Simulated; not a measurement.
**Al2Pt with a Pt vacancy: unfolded bands**

Wanted: the spectral function A(k,E) of Al2Pt with a Pt vacancy along the parent's path. Spin–orbit coupling is left out of the bands throughout.

Calculated with an electronic-structure code; DFT, PBE, plane-wave PAW, default files, scalar-relativistic.

The database entry behind the starting cell differs from later determinations by our own check (0.1 to 0.3 % short, probably kX units), so it need not match the best structure at ambient conditions.

## 1. The host crystal

It takes space group Fm-3m (No. 225, cubic). Conventional cell: a = 5.910 Å, b = 5.910 Å, c = 5.910 Å, α = 90.00°, β = 90.00°, γ = 90.00°. Nearest to Pt lie 8 Al at 2.56 Å. Nearest to Al lie 4 Pt at 2.56 Å. Farther neighbours are not listed.

## 2. The host crystal

The perfect host is the reference for the supercell.

Contents of input.yaml:

```yaml
crystal:
  lattice:
    - [0.0, 2.955, 2.955]
    - [2.955, 0.0, 2.955]
    - [2.955, 2.955, 0.0]
  atoms:
    - { symbol: Pt, position: [0.0, 0.0, 0.0] }
    - { symbol: Al, position: [0.75, 0.75, 0.75] }
    - { symbol: Al, position: [0.25, 0.25, 0.25] }
kpoints:
  mp_grid: { grid: [12, 12, 12] }
  band_path:
    path:
      - [[0.0, 0.0, 0.0], [0.5, 0.0, 0.5], [0.625, 0.25, 0.625]]
      - [[0.375, 0.375, 0.75], [0.0, 0.0, 0.0], [0.5, 0.5, 0.5], [0.5, 0.25, 0.75], [0.5, 0.0, 0.5]]
    npoints: 11
scf:
  occupations: { method: fermi_dirac, width: 0.05 }
  n_extra_bands: 12
hamiltonian:
  xc: pbe
  pseudopotentials: { kind: paw }
output:
  forces: true
  stress: true
  dos:
    projected: true
    de: 0.05
    e_range: [-30, 12]
    nscf_kmesh: { grid: [16, 16, 16] }
  fatbands: true
```

Run with:

```bash
$ dft run input.yaml --threads 4 --pin off --max-ram 10240MiB --backend cpu --events-out ev --progress --plain --runs-dir out
```

Numbers of over 12 decimals in the logs are rounded to 6 here.

The log of the run:

```text
scf.n_extra_bands = 12 over 12 filled bands (N_el = 24.0): the run solves 24 bands
Engine: dft, x86_64-unknown-linux-gnu
Pseudopotentials: kind: paw
Pseudopotential: Pt, paw, valence charge 18, recommended cutoff 420 eV (normal), Pt.paw
Pseudopotential: Al, paw, valence charge 3, recommended cutoff 420 eV (normal), Al.paw
Functional definition: PBE
  parameter kappa = 0.804
  parameter beta = 0.066725
  exchange = pbe_x(kappa = kappa, mu = beta*pi^2/3)
  correlation = pbe_c(beta = beta)
Crystal: 3 atoms, lattice volume = 51.606 Å³
Basis set: ecut = 420 eV, 965 PW (Γ), exchange–correlation on 60×60×60 points (8 copies of the dense FFT grid, shifted against one another)
Bands: 24, of which v1, the nominal top of the filled ones, is band 12 counted from 1 (11 counted from 0)
Symmetry: 48 space group operations
Space group: Fm-3m (ITA 225), of the structure as read, at distance tolerance 3.7e-5 Å
k-points: 72 of 1728
Non-local potential: Pt, projectors of the file, l = 0: 3, l = 1: 2, l = 2: 2, l = 3: 1
Non-local potential: Al, projectors of the file, l = 0: 2, l = 1: 2, l = 2: 1
PAW form: soft (Blöchl's): semilocal exchange-correlation on the pseudo side does not see the compensation charge
PAW one-centre angular grid: Pt, 590 points (default); XC on 64 Gauss nodes
PAW one-centre angular grid: Al, 110 points (default); XC on 64 Gauss nodes
Initial density: superposition of atomic densities (neutral atoms: chi_scale 0, normalization atom), corrected by the library's trained network
Initial wavefunctions: pseudopotential atomic-orbital guess
Functional: x = pbe(κ = 0.804, μ = 0.219515), c = pbe(β = 0.066725)
SCF iter   1: F=—  HF=-13600.666423 eV  |F-HF|=—  |Δ(HF+E_count)|=         —  Δρ=1.87e-3  dr2=1.93e-3  ethr=1.77e-3  ⟨swp⟩=5.4  Hψ=8527  notcnv=0  defer=85
preconditioner: auto → Kerker (q_TF=auto, 2.401 Å⁻¹)  [metal: Δε(μ)=0.030 eV  Ē_g=13.044 eV  σ=0.050 eV  W_gap=0.14  n_scr=14 (ndim 8)  ℏωp=20.7 eV  f_vac=0.001  D(μ)=1.16/eV (n_scr^D=8)]
SCF iter   2: F=—  HF=-13600.666570 eV  |F-HF|=—  |Δ(HF+E_count)|=   1.47e-4  Δρ=9.35e-4  dr2=3.73e-4  ethr=8.06e-6  ⟨swp⟩=1.9  Hψ=2589  notcnv=0  defer=243
SCF iter   3: F=—  HF=-13600.666590 eV  |F-HF|=—  |Δ(HF+E_count)|=   1.99e-5  Δρ=2.45e-4  dr2=2.91e-5  ethr=1.55e-6  ⟨swp⟩=1.7  Hψ=1776  notcnv=0  defer=243
SCF iter   4: F=—  HF=-13600.666551 eV  |F-HF|=—  |Δ(HF+E_count)|=   3.93e-5  Δρ=4.75e-5  dr2=1.33e-6  ethr=1.21e-7  ⟨swp⟩=2.4  Hψ=1923  notcnv=0  defer=243
iter 5 did not close the SCF: its close was put off for the readings that it lacked (scf_convergence_deferred on its scf_iter line)
SCF iter   5: F=-13600.666550 eV  HF=-13600.666550 eV  |F-HF|=2.23e-9  |Δ(HF+E_count)|=   3.78e-7  Δρ=9.98e-6  dr2=9.86e-8  ethr=5.56e-9  ⟨swp⟩=1.9  Hψ=1777  notcnv=0  defer=243
SCF iter   6: F=-13600.666550 eV  HF=-13600.666550 eV  |F-HF|=3.39e-9  |Δ(HF+E_count)|=   1.03e-8  Δρ=3.65e-6  dr2=9.41e-9  ethr=4.11e-10  ⟨swp⟩=7.3  Hψ=8580  notcnv=0
SCF 1 converged in 6 iterations: F = -13600.666550 eV  dr2 = 9.41e-9
  greatest PAW one-centre occupation: 1.000 electrons in one spin orbital (limit 2), on the Pt atom at site 0 (counted from 0), in its partial waves of l = 0
NSCF: frozen V_eff on 68 k-points
NSCF: frozen V_eff on 145 k-points
SCF converged after 6 iterations
Free energy (F): -13600.666550 eV
Harris-Foulkes:  -13600.666550 eV  (|F-HF|=3.39e-9)
Internal energy: -13600.656761 eV  (E = F + TS)
E sigma→0 (E₀):  -13600.661656 eV
Entropy (-TS):   -0.009789 eV (-3.263 meV/atom)
Fermi energy:    11.422794 eV
--- Per-component energies (eV) ---
  E_band       = -311.143300
  E_kinetic    = 687.138717
  E_local      = -2700.554734  (includes V_loc(G=0)·N_el)
  E_nonlocal   = 217.511469
  E_hartree    = 1072.699522
  E_xc         = -343.534511
  E_vxc        = -363.786390  (∫ρ·V_xc dr)
  E_paw        = -10388.764710  (= ΣΔE_a)
  E_vpaw       = -296.853593  (= ΣTr[D̂ρ^β])
  E_aug_tail   = 0.000184  (compensation charges beyond the density's cutoff)
  E_ewald      = -2145.152698
  E_smearing   = -0.009789  (= −TS)
  E_closure    = -0.000000  (closes the sum)
  Σ components = -13600.666550   (vs F -13600.666550, Δ=0.00e0)
--- Forces (eV/Å), atoms counted from 1 ---
  atom   1  Pt    -0.00000000     0.00000000    -0.00000000
  atom   2  Al     0.00000000     0.00000000     0.00000000
  atom   3  Al    -0.00000000     0.00000000     0.00000000
  max |Σ_I F_I| component: 1.85e-17 eV/Å
--- Stress (GPa, compression-positive) ---
        2.472342       0.000000       0.000000
        0.000000       2.472342       0.000000
        0.000000      -0.000000       2.472342
  P = ⅓ Tr σ = 2.4723 GPa (24.723 kbar)
--- Band table (eV; the first three rows and the last of 72) ---
  k-point 0: bands = [... 8 lower, 7.6904, 7.6904, 14.3610, 15.2086, 15.2086, 15.2086, 16.8076, 16.8076, ... 8 higher]
  k-point 1: bands = [... 8 lower, 7.6788, 7.6788, 13.8842, 14.5946, 14.9311, 14.9311, 17.1209, 17.1209, ... 8 higher]
  k-point 2: bands = [... 8 lower, 7.6598, 7.6598, 12.1696, 14.3441, 14.3441, 14.8513, 17.1410, 17.1747, ... 8 higher]
  k-point 71: bands = [... 8 lower, 7.6088, 8.1316, 8.6115, 8.6115, 10.5103, 16.5924, 16.5924, 17.5695, ... 8 higher]
```

Elapsed: 3.8 s, on 4 threads of AMD EPYC 7B13 (Zen 3), shared host; peak memory 0.44 GiB; 10 s of CPU time.

In the SCF lines HF is the Harris–Foulkes energy and dr2 the Hartree energy of the density residual, in eV; the loop may stop once dr2 is under the threshold and the program's other checks hold. Hψ counts applications of the Hamiltonian.

This step gave:

- free energy: -13600.6666 eV
- energy at zero smearing: -13600.6617 eV
- smearing term TS: 0.009789 eV
- Fermi energy: 11.42 eV
- symmetry operations: 48
- pressure: 2.472 GPa
- zero of energy: Fermi level
- share of occupied states in no projected shell: 0.0105 of the occupied states in the window
- DOS at the Fermi level: 1.211 states/eV/cell

Electronic bands along the path, in eV, zero at the Fermi level; # counts the bands kept:

```
          point     #6     #7     #8     #9   #10   #11   #12    #13
              Γ  -3.72   2.95   3.80   3.80  3.80  5.40  5.40   5.40
0.45 of the way  -3.52   0.48   0.81   0.81  3.04  3.96  7.17   7.36
              X  -3.43  -3.22  -1.62  -1.62  3.13  3.36  8.01  10.74
0.45 of the way  -3.64  -3.36  -1.73  -1.36  3.22  3.82  7.58   9.99
              U  -3.66  -3.07  -2.02  -0.62  3.29  5.40  6.73   8.58
      jump to K  -3.66  -3.07  -2.02  -0.62  3.29  5.40  6.73   8.58
0.45 of the way  -3.52  -1.64  -0.47   2.09  4.08  5.23  5.56   6.76
              Γ  -3.72   2.95   3.80   3.80  3.80  5.40  5.40   5.40
0.45 of the way  -3.75  -0.46   2.44   2.44  3.67  5.49  5.53   5.53
              L  -3.50  -3.50   1.00   1.00  3.76  5.13  5.13   5.37
0.45 of the way  -3.52  -3.30  -0.75   0.24  3.76  5.18  6.82   7.00
              W  -3.28  -2.80  -2.80  -0.90  5.18  5.18  6.16   6.28
0.45 of the way  -3.46  -3.28  -2.07  -1.12  3.83  4.27  6.81   8.78
              X  -3.43  -3.22  -1.62  -1.62  3.13  3.36  8.01  10.74
```

Of the projections kept (Pt s, Pt d, Al s, Al p, not projected), the largest for each band there; the rest of the weight can lie on other orbitals:

```
point         #6         #7                  #8                  #9                 #10        #11                 #12        #13
    Γ  Pt d 0.98  Al s 0.99  not projected 0.97  not projected 0.97  not projected 0.97  Al p 0.81           Al p 0.81  Al p 0.81
    X  Pt d 0.62  Pt d 1.00           Al p 0.97           Al p 0.97           Al s 0.72  Pt s 0.43  not projected 1.00  Al p 0.90
    U  Pt d 0.87  Pt d 0.67           Pt d 0.50           Al p 0.84           Al s 0.45  Pt s 0.35           Al p 0.67  Al p 0.74
    K  Pt d 0.87  Pt d 0.67           Pt d 0.50           Al p 0.84           Al s 0.45  Pt s 0.35           Al p 0.67  Al p 0.74
    Γ  Pt d 0.98  Al s 0.99  not projected 0.97  not projected 0.97  not projected 0.97  Al p 0.81           Al p 0.81  Al p 0.81
    L  Pt d 0.99  Pt d 0.99           Al p 0.91           Al p 0.91           Al s 0.53  Al p 0.78           Al p 0.78  Al s 0.65
```

The DOS has structure finer than the step of the table below, so its rows give means over 1 eV, whole bins alone (the curve runs from -11.7 to 12.0 eV). Peaks (eV: height): total -6.0: 8.20, -4.8: 8.67, -3.9: 6.08, -3.5: 8.75; Pt 5d -6.0: 3.55, -4.8: 6.72, -3.9: 5.11, -3.5: 7.85; Al 3p -6.0: 1.60, -4.8: 1.80, 5.3: 1.73, 6.4: 1.46; Al 3s -6.0: 2.93, 3.7: 1.25, 5.3: 0.522; Pt 6s -7.9: 0.181, -4.0: 0.208, -3.5: 0.251, 6.4: 0.432.

* holds the states left over by the projection beside any projected weight of its own. DOS against E, zero at the Fermi level; means over each step; values in states/eV/cell:

```
E (eV)  total    Pt 5d   Al 3p   Al 3s    Pt 6s   Pt 6p*
   -11      0        0       0       0        0        0
   -10  0.134   2.6e-4  0.0225  0.0601   0.0507   6.6e-4
    -9  0.396  0.00678   0.128   0.146    0.113  0.00263
    -8  0.706   0.0586   0.268   0.220    0.154  0.00505
    -7  0.626    0.105   0.220   0.192    0.104  0.00506
    -6   2.07    0.981   0.427   0.616   0.0218   0.0204
    -5   3.08     2.25   0.682   0.101   0.0360   0.0155
    -4   4.41     3.66   0.489  0.0691    0.155   0.0309
    -3   1.93     1.38   0.294   0.137   0.0893   0.0262
    -2  0.879    0.265   0.399   0.127   0.0595   0.0285
    -1   1.16    0.259   0.688   0.123   0.0378   0.0504
     0   1.20    0.197   0.800   0.102   0.0235   0.0781
     1  0.866   0.0909   0.601  0.0654   0.0132   0.0955
     2  0.376   0.0336   0.219  0.0368  0.00653   0.0799
     3  0.722    0.101   0.175   0.310   0.0313    0.104
     4   1.75    0.158   0.590   0.633    0.138    0.232
     5   1.49    0.121   0.756   0.271    0.118    0.224
     6   2.22    0.134    1.24   0.233    0.238    0.378
     7   1.89   0.0561   0.987   0.143    0.184    0.521
     8   1.62   0.0303   0.631   0.111   0.0767    0.767
     9   1.59   0.0196   0.533  0.0811   0.0616    0.893
    10   1.97   0.0203   0.481  0.0630   0.0323     1.38
    11   1.44   0.0131   0.293  0.0389   0.0183     1.07
```

This run's widths, added to any smearing of the DOS itself: Gaussian 0.3 eV, Lorentzian 0.05 eV plus 0.08 an eV of depth. The intensity by binding energy, zero at the Fermi level; values in % of the maximum within 13 eV:

| binding energy (eV) | 21.2 eV | 60 eV | 1486.7 eV | 2150 eV | 9251.7 eV |
| --- | --- | --- | --- | --- | --- |
| -1.0 | 0.608 | 0.629 | 0.618 | 0.614 | 0.625 |
| -0.5 | 0.835 | 0.877 | 0.850 | 0.842 | 0.859 |
| 0.0 | 4.23 | 4.95 | 4.33 | 4.21 | 4.35 |
| 0.5 | 8.68 | 10.0 | 8.89 | 8.67 | 8.93 |
| 1.0 | 8.81 | 9.98 | 9.10 | 8.91 | 9.24 |
| 1.5 | 8.98 | 9.90 | 9.34 | 9.17 | 9.61 |
| 2.0 | 11.0 | 11.7 | 11.4 | 11.2 | 11.8 |
| 2.5 | 14.8 | 15.3 | 15.2 | 15.1 | 15.8 |
| 3.0 | 35.5 | 35.9 | 35.9 | 35.8 | 36.2 |
| 3.5 | 91.9 | 91.8 | 91.9 | 91.9 | 91.9 |
| 4.0 | 84.5 | 84.8 | 84.6 | 84.6 | 84.7 |
| 4.5 | 66.2 | 66.9 | 66.3 | 66.2 | 66.0 |
| 5.0 | 56.4 | 57.3 | 56.5 | 56.3 | 55.8 |
| 5.5 | 29.6 | 30.4 | 30.2 | 30.0 | 29.9 |
| 6.0 | 28.6 | 29.8 | 30.0 | 29.5 | 29.5 |
| 6.5 | 11.6 | 12.3 | 12.5 | 12.2 | 12.8 |
| 7.0 | 6.31 | 6.87 | 7.10 | 6.93 | 7.94 |
| 7.5 | 4.58 | 5.17 | 5.46 | 5.30 | 6.63 |
| 8.0 | 3.31 | 3.85 | 4.17 | 4.03 | 5.44 |
| 8.5 | 2.19 | 2.61 | 2.93 | 2.81 | 4.07 |
| 9.0 | 1.51 | 1.82 | 2.13 | 2.04 | 3.13 |
| 9.5 | 1.09 | 1.29 | 1.57 | 1.51 | 2.38 |
| 10.0 | 0.779 | 0.894 | 1.09 | 1.05 | 1.60 |
| 10.5 | 0.556 | 0.614 | 0.699 | 0.680 | 0.930 |
| 11.0 | 0.431 | 0.465 | 0.504 | 0.493 | 0.615 |
| 11.5 | - | 0.378 | 0.400 | 0.393 | 0.466 |

The spectra weight each projected shell by its atomic cross section (Dirac–Hartree–Slater) and angular factor, for linear light with the analyser at 30° from the polarisation. Broadening, on top of any smearing of the DOS itself: a Gaussian of 0.3 eV and a Lorentzian of 0.05 eV plus 0.08 times the binding energy (full widths), Fermi edge at 300 K. Curves are cut 10 eV under the photon energy, above any shell that the free atom's threshold puts out of reach, or at the lower edge of the window: 11.2 eV at 21.2 eV, 11.8 eV at 60 eV, 11.8 eV at 1486.7 eV, 11.8 eV at 2150 eV and 11.8 eV at 9251.7 eV. Dipole terms alone, which is rough above 3 keV; no background, satellites or final-state effects.

Share of each shell in the spectrum's area (%), by photon energy:

```
shell  21.2 eV  60 eV  1486.7 eV  2150 eV  9251.7 eV
Pt 6s      0.2    0.1        1.2      1.4        5.1
Pt 5d     96.9   93.7       94.3     95.0       91.4
Al 3s      1.9    2.6        3.7      3.1        3.1
Al 3p      0.7    3.6        0.7      0.4        0.1
```

Cross sections used, in Mb an electron:

```
shell  21.2 eV  60 eV  1486.7 eV  2150 eV  9251.7 eV
Pt 6s    0.067  0.011     2.6e-4   1.5e-4     1.1e-5
Pt 5d      3.6    1.1     0.0022   0.0011     2.2e-5
Al 3s     0.15   0.11     3.5e-4   1.4e-4     2.9e-6
Al 3p    0.070  0.084     4.0e-5   1.2e-5     5.9e-8
```

At the Fermi level the DOS is 1.21 states/eV a cell, and on the broadened curves Al 3p holds 67 % of the total there.

[end of part 1 of 3]

[Logs are printed without paths, hosts, clocks, repeated set-up lines and the standing remarks that a program may print on its own settings, such as how far it seeks lower states.]

[Hosts, paths, dates, database ids (printed as entryN), source tags and the programs' standing remarks are cut or masked in the printed files.]

[Maps of the electrostatic potential energy from the program leave out the sawtooth potential of an applied field or a dipole correction, so their vacuum need not be flat; work functions include it.]
